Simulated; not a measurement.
**Band extrema and thermoelectric coefficients of HfO2**

Wanted: the gap, valleys, effective masses and constant-relaxation-time transport of HfO2.

Main program and level: unnamed code; DFT PBEsol, scalar-relativistic, plane waves, PAW; PAW set soft_1.

**1. Set-up**

Symmetry: P2_12_12, No. 18, orthorhombic system. Conventional cell: a = 5.080 Å, b = 5.165 Å, c = 4.891 Å, α = 90.00°, β = 90.00°, γ = 90.00°. Nearest to Hf lie 7 O at 1.99 to 2.25 Å. Nearest to O lie 4 Hf at 2.16 to 2.18 Å. O has 4 Hf at 2.13 to 2.15 Å nearest. O has 3 Hf at 1.99 to 2.25 Å nearest. Farther neighbours and most contacts between anions are not listed.

**2. A first look on a coarse mesh**

A coarse mesh with broad smearing shows cheaply whether there is a gap and how far the cell is from rest. The later settings follow from it.

input.yaml reads:

```yaml
crystal:
  lattice:
    - [5.0803194, 0.0, 0.0]
    - [0.0, 5.16486745, 0.0]
    - [0.0, 0.0, 4.89088365]
  atoms:
    - { symbol: Hf, position: [0.27740918, 0.28179958, 0.72793206] }
    - { symbol: Hf, position: [0.77740918, 0.21820042, 0.27206794] }
    - { symbol: Hf, position: [0.72259082, 0.71820042, 0.72793206] }
    - { symbol: Hf, position: [0.22259082, 0.78179958, 0.27206794] }
    - { symbol: O, position: [0.5, 0.5, 0.42437501] }
    - { symbol: O, position: [0.0, 0.0, 0.57562499] }
    - { symbol: O, position: [0.5, 0.0, 0.51094555] }
    - { symbol: O, position: [0.0, 0.5, 0.48905445] }
    - { symbol: O, position: [0.31318468, 0.66364878, 0.89546538] }
    - { symbol: O, position: [0.81318468, 0.83635122, 0.10453462] }
    - { symbol: O, position: [0.68681532, 0.33635122, 0.89546538] }
    - { symbol: O, position: [0.18681532, 0.16364878, 0.10453462] }
kpoints:
  mp_grid: { grid: [4, 4, 4] }
hamiltonian:
  xc: pbesol
  pseudopotentials: { kind: paw, paw: { folder: soft_1 }, xc_functional: pbe }
scf:
  occupations: { method: gaussian, width: 0.1 }
output:
  forces: true
  stress: true
  eigenvalues: true
basis:
  ecutwfc: 600.0
```

Run with:

```
dft run input.yaml --threads 8 --pin off --max-ram 16384MiB --backend cpu --events-out ev --progress --plain --runs-dir out
```

Numbers of over 12 decimals in the logs are rounded to 6 here.

The program printed:

```text
Engine: dft, aarch64-unknown-linux-gnu
Pseudopotentials: kind: paw
Pseudopotential: Hf, paw, valence charge 26, recommended cutoff 420 eV (normal), soft_1/Hf.paw
Pseudopotential: O, paw, valence charge 6, recommended cutoff 420 eV (normal), soft_1/O.paw
Functional definition: PBEsol
  exchange = pbesol_x
  correlation = pbesol_c
Crystal: 12 atoms, lattice volume = 128.333 Å³
Basis set: ecut = 600 eV, 4283 PW (Γ), exchange–correlation on 90×90×80 points (8 copies of the dense FFT grid, shifted against one another)
Bands: 92, of which v1, the nominal top of the filled ones, is band 76 counted from 1 (75 counted from 0)
Symmetry: 4 space group operations
Space group: P21212 (ITA 18), of the structure as read, at distance tolerance 5.0e-5 Å
k-points: 27 of 64 (time reversal used)
Non-local potential: Hf, projectors of the file, l = 0: 3, l = 1: 2, l = 2: 2, l = 3: 3
Non-local potential: O, projectors of the file, l = 0: 2, l = 1: 2, l = 2: 1
PAW form: soft (Blöchl's): semilocal exchange-correlation on the pseudo side does not see the compensation charge
PAW frozen core: Hf, regenerated for the run's functional, and the local potential with it (the file was generated under x = pbe(κ = 0.804, μ = 0.219515), c = pbe(β = 0.066725))
PAW frozen core: O, regenerated for the run's functional, and the local potential with it (the file was generated under x = pbe(κ = 0.804, μ = 0.219515), c = pbe(β = 0.066725))
PAW one-centre angular grid: Hf, 590 points (default); XC on 64 Gauss nodes
PAW one-centre angular grid: O, 110 points (default); XC on 64 Gauss nodes
Initial density: superposition of atomic densities (chi_scale 0.1, normalization cell, long waves kept (reshape's long-wave potential 0.01 eV rms))
Initial wavefunctions: pseudopotential atomic-orbital guess
Functional: x = pbesol(κ = 0.804, μ = 0.123457), c = pbesol(β = 0.046)
SCF iter   1: F=—  HF=-66906.171538 eV  |F-HF|=—  |Δ(HF+E_count)|=         —  Δρ=9.61e-2  dr2=9.24e0  ethr=3.10e-3  ⟨swp⟩=5.0  Hψ=7765  notcnv=0  defer=5
preconditioner: auto → Resta (q_TF=auto, 2.806 Å⁻¹)  ε∞=5.2  [insulator: Δε(μ)=2.779 eV  Ē_g=19.212 eV  σ=0.100 eV  W_gap=1.00  n_scr=48 (ndim 8)  ℏωp=39.3 eV  f_vac=0.000  D(μ)=0.00/eV (n_scr^D=0)  ε∞_Penn≈5.2]
SCF iter   2: F=—  HF=-66904.083517 eV  |F-HF|=—  |Δ(HF+E_count)|=    2.09e0  Δρ=4.32e-2  dr2=2.03e0  ethr=3.10e-3  ⟨swp⟩=3.0  Hψ=5131  notcnv=0  defer=226
SCF iter   3: F=—  HF=-66903.520759 eV  |F-HF|=—  |Δ(HF+E_count)|=   5.63e-1  Δρ=2.27e-2  dr2=6.04e-1  ethr=1.33e-3  ⟨swp⟩=2.0  Hψ=3948  notcnv=0  defer=226
SCF iter   4: F=—  HF=-66903.381553 eV  |F-HF|=—  |Δ(HF+E_count)|=   1.39e-1  Δρ=8.49e-3  dr2=5.26e-2  ethr=3.97e-4  ⟨swp⟩=2.1  Hψ=4522  notcnv=0  defer=226
SCF iter   5: F=—  HF=-66903.405517 eV  |F-HF|=—  |Δ(HF+E_count)|=   2.40e-2  Δρ=3.04e-3  dr2=1.44e-2  ethr=3.46e-5  ⟨swp⟩=2.1  Hψ=3676  notcnv=0  defer=118
automatic band count: iteration 5 solves 88 bands in place of 92: the levels show a gap, and the empty bands left out lie too high to hold charge; the band table lists the bands solved (type scf.n_extra_bands for more)
SCF iter   6: F=—  HF=-66903.399552 eV  |F-HF|=—  |Δ(HF+E_count)|=   5.96e-3  Δρ=9.10e-4  dr2=8.99e-4  ethr=9.49e-6  ⟨swp⟩=2.0  Hψ=4346  notcnv=0  defer=118
SCF iter   7: F=—  HF=-66903.400326 eV  |F-HF|=—  |Δ(HF+E_count)|=   7.74e-4  Δρ=6.86e-4  dr2=4.60e-4  ethr=5.92e-7  ⟨swp⟩=2.0  Hψ=4367  notcnv=0  defer=118
SCF iter   8: F=—  HF=-66903.400262 eV  |F-HF|=—  |Δ(HF+E_count)|=   6.36e-5  Δρ=2.89e-4  dr2=8.41e-5  ethr=3.02e-7  ⟨swp⟩=2.0  Hψ=3927  notcnv=0  defer=118
SCF iter   9: F=—  HF=-66903.400180 eV  |F-HF|=—  |Δ(HF+E_count)|=   8.26e-5  Δρ=3.82e-5  dr2=1.97e-6  ethr=5.53e-8  ⟨swp⟩=2.0  Hψ=3903  notcnv=0  defer=118
SCF iter  10: F=—  HF=-66903.400180 eV  |F-HF|=—  |Δ(HF+E_count)|=   5.96e-7  Δρ=9.03e-6  dr2=1.17e-7  ethr=1.29e-9  ⟨swp⟩=2.0  Hψ=4285  notcnv=0  defer=118
SCF iter  11: F=-66903.400180 eV  HF=-66903.400180 eV  |F-HF|=1.11e-8  |Δ(HF+E_count)|=   2.13e-8  Δρ=3.99e-6  dr2=1.64e-8  ethr=6.58e-11  ⟨swp⟩=11.0  Hψ=10335  notcnv=0
SCF 1 converged in 11 iterations: F = -66903.400180 eV  dr2 = 1.64e-8
  greatest PAW one-centre occupation: 0.999 electrons in one spin orbital (limit 2), on the Hf atom at site 3 (counted from 0), in its partial waves of l = 0
SCF converged after 11 iterations
Free energy (F): -66903.400180 eV
Harris-Foulkes:  -66903.400180 eV  (|F-HF|=1.11e-8)
Internal energy: -66903.400180 eV  (E = F + TS)
E sigma→0 (E₀):  -66903.400180 eV
Fermi energy:    16.353601 eV
--- Per-component energies (eV) ---
  E_band       = 41.198905
  E_kinetic    = 2973.164462
  E_local      = -27915.603919  (includes V_loc(G=0)·N_el)
  E_nonlocal   = 707.521103
  E_hartree    = 13318.763523
  E_xc         = -1624.608732
  E_vxc        = -1745.592397  (∫ρ·V_xc dr)
  E_paw        = -31574.183736  (= ΣΔE_a)
  E_vpaw       = -615.824374  (= ΣTr[D̂ρ^β])
  E_aug_tail   = 0.001662  (compensation charges beyond the density's cutoff)
  E_ewald      = -22793.741071
  E_core_change = 5.286528  (= ΣΔE_core)
  E_smearing   = -0.000000  (= −TS)
  E_closure    = -0.000000  (closes the sum)
  Σ components = -66903.400180   (vs F -66903.400180, Δ=0.00e0)
--- Forces (eV/Å), atoms counted from 1 ---
  atom   1  Hf    -0.03630620    -0.02645494     0.00010902
  atom   2  Hf    -0.03630620     0.02645494    -0.00010902
  atom   3  Hf     0.03630620     0.02645494     0.00010902
  atom   4  Hf     0.03630620    -0.02645494    -0.00010902
  atom   5  O      0.00000000     0.00000000    -0.08470375
  atom   6  O      0.00000000     0.00000000     0.08470375
  atom   7  O      0.00000000     0.00000000    -0.00621966
  atom   8  O      0.00000000     0.00000000     0.00621966
  atom   9  O      0.01186746     0.01431553    -0.11374058
  atom  10  O      0.01186746    -0.01431553     0.11374058
  atom  11  O     -0.01186746    -0.01431553    -0.11374058
  atom  12  O     -0.01186746     0.01431553     0.11374058
  max |Σ_I F_I| component: 2.26e-17 eV/Å
--- Stress (GPa, compression-positive) ---
        1.282962       0.000000       0.000000
        0.000000       1.735280       0.000000
        0.000000       0.000000       1.928821
  P = ⅓ Tr σ = 1.6490 GPa (16.490 kbar)
--- Band table (eV; the first three rows and the last of 27) ---
  k-point 0: bands = [... 72 lower, 13.4454, 14.2569, 14.3138, 14.3236, 18.4820, 19.0791, 19.4740, 19.9468, ... 8 higher]
  k-point 1: bands = [... 72 lower, 13.6607, 13.7114, 14.3033, 14.3468, 18.5357, 19.0689, 19.6830, 19.9027, ... 8 higher]
  k-point 2: bands = [... 72 lower, 13.6803, 13.8205, 14.4355, 14.4746, 18.2326, 19.2829, 19.9038, 19.9944, ... 8 higher]
  k-point 26: bands = [... 72 lower, 12.9982, 12.9982, 14.2080, 14.2080, 19.4612, 19.4612, 19.6758, 19.6758, ... 8 higher]
```

It took 8.2 s on 8 threads of Arm Neoverse V1, shared host; peak memory 1.2 GiB.

The column dr2 measures how far the density is from self-consistency, as an energy; F and HF (Harris–Foulkes) agree once it is small.

A gap read on the k-mesh alone can miss the band edges.

This step gave:

| Item | Value |
| --- | --- |
| free energy | -66903.4002 eV |
| pressure | 1.649 GPa |
| energy per atom | -5575.2833 eV |
| volume per atom | 10.69 Å³/atom |
| VBM k | 0, 0, -0.5 |
| CBM k | 0, 0, -0.5 |
| gap on the ground-state mesh | 3.758 eV |
| direct gap on the ground-state mesh | 3.758 eV |

Force by atom:

| atom | x (eV/Å) | y (eV/Å) | z (eV/Å) | size |
| --- | --- | --- | --- | --- |
| Hf1 | -0.036 | -0.026 | 0.000 | 0.045 |
| Hf2 | -0.036 | 0.026 | 0.000 | 0.045 |
| Hf3 | 0.036 | 0.026 | 0.000 | 0.045 |
| Hf4 | 0.036 | -0.026 | 0.000 | 0.045 |
| O5 | 0.000 | 0.000 | -0.085 | 0.085 |
| O6 | 0.000 | 0.000 | 0.085 | 0.085 |
| O7 | 0.000 | 0.000 | -0.006 | 0.006 |
| O8 | 0.000 | 0.000 | 0.006 | 0.006 |
| O9 | 0.012 | 0.014 | -0.114 | 0.115 |
| O10 | 0.012 | -0.014 | 0.114 | 0.115 |
| O11 | -0.012 | -0.014 | -0.114 | 0.115 |
| O12 | -0.012 | 0.014 | 0.114 | 0.115 |

The cell starts compressed (1.6 GPa), and the mesh shows a gap of 3.76 eV.

[end of part 1 of 4]

[Launcher and loader lines and one remark on files are left out of these logs.]

[Logs are printed without paths, hosts, clocks, repeated set-up lines and the standing remarks that a program may print on its own settings, such as how far it seeks lower states.]

[Hosts, paths, dates, database ids (printed as entryN), source tags and the programs' standing remarks are cut or masked in the printed files.]
